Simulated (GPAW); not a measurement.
# MoS3 (model structure): convergence and level of theory in optics

Aim: to see which settings the spectrum of MoS3 (model structure) depends on, and what each costs. The structure is a model built here, which may or may not match a known phase. It was built so: All O replaced by S and W replaced by Mo in the Pm-3m structure of WO3. The cell given below was relaxed beforehand with the unnamed code.

Program: GPAW 26.7.0. Level of theory: DFT, PBE, plane-wave PAW (GPAW data sets), scalar-relativistic, RPA, optical limit. Results are calculated unless marked as measured.

Report form: the programs' logs are mostly left out.

## Step 1: The structure

It takes space group Pm-3m (No. 221, cubic). Conventional cell: a = 4.686 Å, b = 4.686 Å, c = 4.686 Å, α = 90.00°, β = 90.00°, γ = 90.00°. Nearest to Mo lie 6 S at 2.34 Å. Nearest to S lie 2 Mo at 2.34 Å. All O replaced by S and W replaced by Mo in the Pm-3m structure of WO3. Farther neighbours and most contacts between anions are not listed.

## Step 2: Ground state

The self-consistent density comes first; it also tells whether there is a gap, which decides the occupations and the need for a Drude term.

This step: DFT, PBE, plane-wave PAW (GPAW data sets), scalar-relativistic, ground state (GPAW 26.7.0).

Input file gs.py:

```python
from ase import Atoms
from ase.dft.bandgap import bandgap
from gpaw import GPAW, PW, FermiDirac

atoms = Atoms(['Mo', 'S', 'S', 'S'],
              cell=[[4.68616275, 0.00000000, 0.00000000],
                    [0.00000000, 4.68616275, 0.00000000],
                    [0.00000000, 0.00000000, 4.68616275]],
              scaled_positions=[[1.00000000, 0.00000000, 0.00000000],
                                [0.50000000, 1.00000000, 0.00000000],
                                [0.00000000, 0.50000000, 0.00000000],
                                [0.00000000, 0.00000000, 0.50000000]],
              pbc=[True, True, True])
atoms.calc = GPAW(mode=PW(400), xc='PBE', kpts={'size': (5, 5, 5), 'gamma': True},
                  occupations=FermiDirac(0.05), maxiter=150, txt='gs.txt')
print('energy (eV)', atoms.get_potential_energy())
print('Fermi level (eV)', atoms.calc.get_fermi_level())
print('valence electrons', atoms.calc.get_number_of_electrons())
print('gap (eV)', bandgap(atoms.calc, output=None)[0])
print('direct gap (eV)', bandgap(atoms.calc, direct=True, output=None)[0])
atoms.calc.write('gs.gpw')
```

The run is started by

```console
$ OMP_NUM_THREADS=1 python gs.py
```

Elapsed: 9 s, on 1 thread of Arm Neoverse V2, shared host; peak memory 0.15 GiB.

This step gave:

| Item | Value |
| --- | --- |
| energy | -23.38 eV |
| Fermi energy | 3.544 eV |
| electrons | 32 |

There are states at the Fermi level within the smearing, so the occupations stay smeared and the carriers get a Drude term.

## Step 3: Bands for the response

The response needs many more empty bands than the density does.

This step: DFT, PBE, plane-wave PAW (GPAW data sets), scalar-relativistic, bands at fixed density (GPAW 26.7.0).

Input file nscf.py:

```python
from ase.dft.bandgap import bandgap
from gpaw import GPAW, FermiDirac

calc = GPAW('gs.gpw').fixed_density(kpts={'size': (8, 8, 8), 'gamma': True}, nbands=42, convergence={'bands': 36},
                                    occupations=FermiDirac(0.05), txt='nscf.txt')
print('gap (eV)', bandgap(calc, output=None)[0])
print('direct gap (eV)', bandgap(calc, direct=True, output=None)[0])
calc.write('full.gpw', mode='all')
```

The run is started by

```console
$ OMP_NUM_THREADS=1 python nscf.py
```

Wall time 61 s (1 thread); peak memory 0.21 GiB.

## Step 4: Dielectric function, RPA

Transitions between filled and empty bands, summed over the zone, give the optical response, so mesh, band count and broadening shape it.

The induced potential is part of this response.

This step: DFT, PBE, plane-wave PAW (GPAW data sets), scalar-relativistic, RPA, optical limit (GPAW 26.7.0).

Input file df.py:

```python
from gpaw.response.df import DielectricFunction

df = DielectricFunction('full.gpw', frequencies={'type': 'nonlinear', 'domega0': 0.03, 'omega2': 8},
                        ecut=30,
                        eta=0.05,
                        nbands=36,
                        rate=0.03,
                        txt='df.txt')
for direction in ['x']:
    df.get_dielectric_function(xc='RPA', direction=direction, filename=f'df_{direction}.csv')
```

The run is started by

```console
$ OMP_NUM_THREADS=1 python df.py
```

Wall time 11 s (1 thread); peak memory 0.25 GiB.

The Im ε, E ∥ x has structure finer than the step of the table below, so its rows give means over 0.25 eV, whole bins alone (the curve runs from 0.305 to 13.3 eV). Peaks (eV: height): 0.683: 23.1, 1.212: 69.2.

Sum at mesh points, not converged in k. Im ε, E ∥ x against photon energy; means over each step:

| photon energy (eV) | Im ε, E ∥ x |
| --- | --- |
| 0.50 | 10.9 |
| 0.75 | 14.4 |
| 1.00 | 22.0 |
| 1.25 | 50.9 |
| 1.50 | 26.0 |
| 1.75 | 11.0 |
| 2.00 | 4.12 |
| 2.25 | 2.32 |
| 2.50 | 2.10 |
| 2.75 | 3.28 |
| 3.00 | 5.22 |
| 3.25 | 3.21 |
| 3.50 | 4.45 |
| 3.75 | 6.12 |
| 4.00 | 4.85 |
| 4.25 | 7.37 |
| 4.50 | 3.38 |
| 4.75 | 4.14 |
| 5.00 | 3.85 |
| 5.25 | 3.25 |
| 5.50 | 2.11 |
| 5.75 | 3.88 |
| 6.00 | 2.41 |
| 6.25 | 2.33 |
| 6.50 | 0.829 |
| 6.75 | 1.40 |
| 7.00 | 1.16 |
| 7.25 | 1.20 |
| 7.50 | 1.57 |
| 7.75 | 1.28 |
| 8.00 | 1.41 |
| 8.25 | 2.13 |
| 8.50 | 2.44 |
| 8.75 | 2.06 |
| 9.00 | 2.25 |
| 9.25 | 2.73 |
| 9.50 | 2.49 |
| 9.75 | 2.43 |
| 10.00 | 2.11 |
| 10.25 | 1.76 |
| 10.50 | 1.85 |
| 10.75 | 1.82 |
| 11.00 | 1.86 |
| 11.25 | 1.67 |
| 11.50 | 1.58 |
| 11.75 | 1.34 |
| 12.00 | 1.23 |
| 12.25 | 1.00 |
| 12.50 | 0.980 |
| 12.75 | 1.10 |
| 13.00 | 0.996 |

## Step 5: Fewer bands

Transitions reach only as high as the empty bands summed, and the bands left out also lower the static response.

df.py, as its differences from that of step 4:

```diff
@@ -5,3 +5,3 @@
                         eta=0.05,
-                        nbands=36,
+                        nbands=22,
                         rate=0.03,
```

The run is started by

```console
$ OMP_NUM_THREADS=1 python df.py
```

Wall time 7.1 s (1 thread); peak memory 0.25 GiB.

The runs together. Table of Im ε by photon energy; read off at these points:

| photon energy (eV) | base run | fewer bands |
| --- | --- | --- |
| 0.500 | 8.51 | 8.52 |
| 0.683 | 23.1 | 23.1 |
| 0.750 | 13.1 | 13.1 |
| 1.000 | 18.5 | 18.3 |
| 1.212 | 69.1 | 68.8 |
| 1.250 | 59.8 | 60.2 |
| 1.500 | 27.7 | 27.4 |
| 1.556 | 30.7 | 30.9 |
| 1.750 | 11.0 | 11.1 |
| 2.000 | 3.79 | 3.87 |
| 2.250 | 1.91 | 1.92 |
| 2.500 | 2.12 | 2.11 |
| 2.750 | 3.01 | 2.92 |
| 3.000 | 5.94 | 5.79 |
| 3.250 | 2.50 | 2.32 |
| 3.500 | 4.34 | 4.03 |
| 3.750 | 8.17 | 7.73 |
| 4.000 | 4.18 | 3.96 |
| 4.156 | 8.41 | - |
| 4.250 | 7.76 | - |
| 4.500 | 3.06 | - |
| 4.750 | 5.19 | - |
| 5.000 | 4.34 | - |
| 5.250 | 3.70 | - |
| 5.500 | 1.72 | - |
| 5.750 | 4.13 | - |
| 6.000 | 2.42 | - |
| 6.250 | 2.67 | - |
| 6.500 | 0.653 | - |
| 6.750 | 1.67 | - |
| 7.000 | 1.08 | - |
| 7.250 | 1.05 | - |
| 7.500 | 1.59 | - |
| 7.750 | 1.34 | - |
| 8.000 | 1.41 | - |
| 8.250 | 2.09 | - |
| 8.500 | 2.48 | - |
| 8.750 | 1.95 | - |
| 9.000 | 2.28 | - |
| 9.250 | 2.75 | - |
| 9.500 | 2.33 | - |
| 9.750 | 2.48 | - |
| 10.000 | 2.08 | - |
| 10.250 | 1.67 | - |
| 10.500 | 1.84 | - |
| 10.750 | 1.82 | - |
| 11.000 | 1.91 | - |
| 11.250 | 1.60 | - |
| 11.500 | 1.61 | - |
| 11.750 | 1.36 | - |
| 12.000 | 1.27 | - |
| 12.250 | 0.971 | - |
| 12.500 | 0.936 | - |
| 12.750 | 1.12 | - |
| 13.000 | 0.948 | - |
| 13.250 | 1.05 | - |

The most distinct maxima of the Im ε (base run) lie at 0.68 and 1.21 eV, the highest at 1.21 eV.

## Step 6: One more variant

In this try the input is made faulty on purpose, to show what that does.

df.py, as its differences from that of step 5:

```diff
@@ -5,4 +5,5 @@
                         eta=0.05,
-                        nbands=22,
+                        nbands=36,
                         rate=0.03,
+                        intraband=False,
                         txt='df.txt')
```

The run is started by

```console
$ OMP_NUM_THREADS=1 python df.py
```

The job ended after 11 s (1 thread; peak memory 0.25 GiB).

The run finished. A setting was moved off its sound value on purpose, so it serves as a test and not as the result.

The fault put into the input: the carriers' term left out of a metal.

The base run's input doesn't have this fault.

The Im ε has structure finer than the step of the table below, so its rows give means over 0.5 eV, whole bins alone (the curve runs from 0.305 to 13.3 eV). Peaks (eV: height): sound run 0.68: 23.1, 1.21: 69.2; this run 0.68: 21.4, 1.21: 68.9.

The runs together. Table of Im ε by photon energy; means over each step:

| photon energy (eV) | sound run | this run |
| --- | --- | --- |
| 1.0 | 28.9 | 28.3 |
| 1.5 | 26.2 | 26.0 |
| 2.0 | 4.90 | 4.83 |
| 2.5 | 2.13 | 2.10 |
| 3.0 | 4.51 | 4.49 |
| 3.5 | 4.45 | 4.43 |
| 4.0 | 6.12 | 6.11 |
| 4.5 | 4.42 | 4.41 |
| 5.0 | 3.88 | 3.87 |
| 5.5 | 2.70 | 2.69 |
| 6.0 | 2.82 | 2.82 |
| 6.5 | 1.23 | 1.23 |
| 7.0 | 1.27 | 1.27 |
| 7.5 | 1.46 | 1.46 |
| 8.0 | 1.45 | 1.45 |
| 8.5 | 2.32 | 2.32 |
| 9.0 | 2.26 | 2.26 |
| 9.5 | 2.57 | 2.57 |
| 10.0 | 2.15 | 2.15 |
| 10.5 | 1.80 | 1.80 |
| 11.0 | 1.80 | 1.80 |
| 11.5 | 1.55 | 1.55 |
| 12.0 | 1.19 | 1.19 |
| 12.5 | 1.00 | 1.00 |
| 13.0 | 1.03 | 1.03 |

## Step 7: ALDA kernel

The adiabatic LDA kernel adds short-range exchange and correlation to the response; in crystals it binds no excitons.

This step: DFT, PBE, plane-wave PAW (GPAW data sets), scalar-relativistic, linear-response TDDFT with the ALDA kernel, optical limit (GPAW 26.7.0).

df.py, as its differences from that of step 6:

```diff
@@ -7,5 +7,4 @@
                         rate=0.03,
-                        intraband=False,
                         txt='df.txt')
 for direction in ['x']:
-    df.get_dielectric_function(xc='RPA', direction=direction, filename=f'df_{direction}.csv')
+    df.get_dielectric_function(xc='ALDA', direction=direction, filename=f'df_{direction}.csv')
```

The run is started by

```console
$ OMP_NUM_THREADS=1 python df.py
```

Elapsed: 14 s, on 1 thread; peak memory 0.53 GiB.

Numbers from this step:

* centre of weight of the strongest loss peak in the window: 6.546 eV

The Im ε has structure finer than the step of the table below, so its rows give means over 0.5 eV, whole bins alone (the curve runs from 0.305 to 13.3 eV). Peaks (eV: height): base run 0.68: 23.1, 1.21: 69.2; ALDA kernel 0.68: 23.3, 1.21: 69.7.

The runs together. Table of Im ε by photon energy; means over each step:

| photon energy (eV) | base run | ALDA kernel |
| --- | --- | --- |
| 1.0 | 28.9 | 29.4 |
| 1.5 | 26.2 | 26.2 |
| 2.0 | 4.90 | 4.89 |
| 2.5 | 2.13 | 2.17 |
| 3.0 | 4.51 | 4.54 |
| 3.5 | 4.45 | 4.37 |
| 4.0 | 6.12 | 6.05 |
| 4.5 | 4.42 | 4.22 |
| 5.0 | 3.88 | 3.75 |
| 5.5 | 2.70 | 2.62 |
| 6.0 | 2.82 | 2.73 |
| 6.5 | 1.23 | 1.22 |
| 7.0 | 1.27 | 1.24 |
| 7.5 | 1.46 | 1.38 |
| 8.0 | 1.45 | 1.46 |
| 8.5 | 2.32 | 2.34 |
| 9.0 | 2.26 | 2.30 |
| 9.5 | 2.57 | 2.87 |
| 10.0 | 2.15 | 2.37 |
| 10.5 | 1.80 | 2.15 |
| 11.0 | 1.80 | 2.23 |
| 11.5 | 1.55 | 1.76 |
| 12.0 | 1.19 | 1.56 |
| 12.5 | 1.00 | 1.48 |
| 13.0 | 1.03 | 1.48 |

## Step 8: Tetrahedron sum

Tetrahedron integration interpolates energies linearly between mesh points.

This step: DFT, PBE, plane-wave PAW (GPAW data sets), scalar-relativistic, RPA, optical limit (GPAW 26.7.0).

df.py, as its differences from that of step 7:

```diff
@@ -6,2 +6,3 @@
                         nbands=36,
+                        integrationmode='tetrahedron integration',
                         rate=0.03,
@@ -9,2 +10,2 @@
 for direction in ['x']:
-    df.get_dielectric_function(xc='ALDA', direction=direction, filename=f'df_{direction}.csv')
+    df.get_dielectric_function(xc='RPA', direction=direction, filename=f'df_{direction}.csv')
```

The run is started by

```console
$ OMP_NUM_THREADS=1 python df.py
```

The job ended after 15 s (1 thread; peak memory 0.26 GiB).

The tetrahedron sum gives smoother curves; where it departs from the point sum, at least one of the two isn't converged on this mesh.

The Im ε has structure finer than the step of the table below, so its rows give means over 0.5 eV, whole bins alone (the curve runs from 0.305 to 13.3 eV). Peaks (eV: height): base run 0.68: 23.1, 1.21: 69.2; tetrahedron sum 1.25: 51.3.

The runs together. Table of Im ε by photon energy; means over each step:

| photon energy (eV) | base run | tetrahedron sum |
| --- | --- | --- |
| 1.0 | 28.9 | 25.6 |
| 1.5 | 26.2 | 32.2 |
| 2.0 | 4.90 | 9.20 |
| 2.5 | 2.13 | 3.40 |
| 3.0 | 4.51 | 3.07 |
| 3.5 | 4.45 | 3.51 |
| 4.0 | 6.12 | 5.00 |
| 4.5 | 4.42 | 5.55 |
| 5.0 | 3.88 | 4.69 |
| 5.5 | 2.70 | 3.18 |
| 6.0 | 2.82 | 2.13 |
| 6.5 | 1.23 | 1.75 |
| 7.0 | 1.27 | 1.49 |
| 7.5 | 1.46 | 1.54 |
| 8.0 | 1.45 | 1.92 |
| 8.5 | 2.32 | 2.07 |
| 9.0 | 2.26 | 2.45 |
| 9.5 | 2.57 | 2.46 |
| 10.0 | 2.15 | 2.19 |
| 10.5 | 1.80 | 1.96 |
| 11.0 | 1.80 | 1.81 |
| 11.5 | 1.55 | 1.46 |
| 12.0 | 1.19 | 1.21 |
| 12.5 | 1.00 | 1.04 |
| 13.0 | 1.03 | 1.06 |

## Step 9: What came out

The carriers' damping of 0.03 eV is typed, not computed; it shapes the response at the lowest energies. The run has no spin polarisation; magnetic order or correlation, untested here, could change the spectrum. The curves end at 13 eV, about where the summed bands run out. In this version of GPAW the matrix elements of the optical limit are incomplete, which can lower ε − 1 by up to a tenth where first-row anions or d states rule, and shift it by more in d metals. GPAW's carrier term has the form −ωp²/(ω + i·rate)², which damps like twice the rate and fails at low energy, so the curves leave the lowest energies out. In the base run the sum runs over mesh points 0.17 Å⁻¹ apart with no interpolation, so peaks are partly noise of the mesh, and the Drude plasma energy, a sum over the Fermi surface, isn't converged.

[Machine, clock and banner lines and Python warnings are left out of the logs.]

[Logs are printed without paths, hosts, clocks, repeated set-up lines and the standing remarks that a program may print on its own settings, such as how far it seeks lower states.]

[Hosts, paths, dates, database ids (printed as entryN), source tags and the programs' standing remarks are cut or masked in the printed files.]
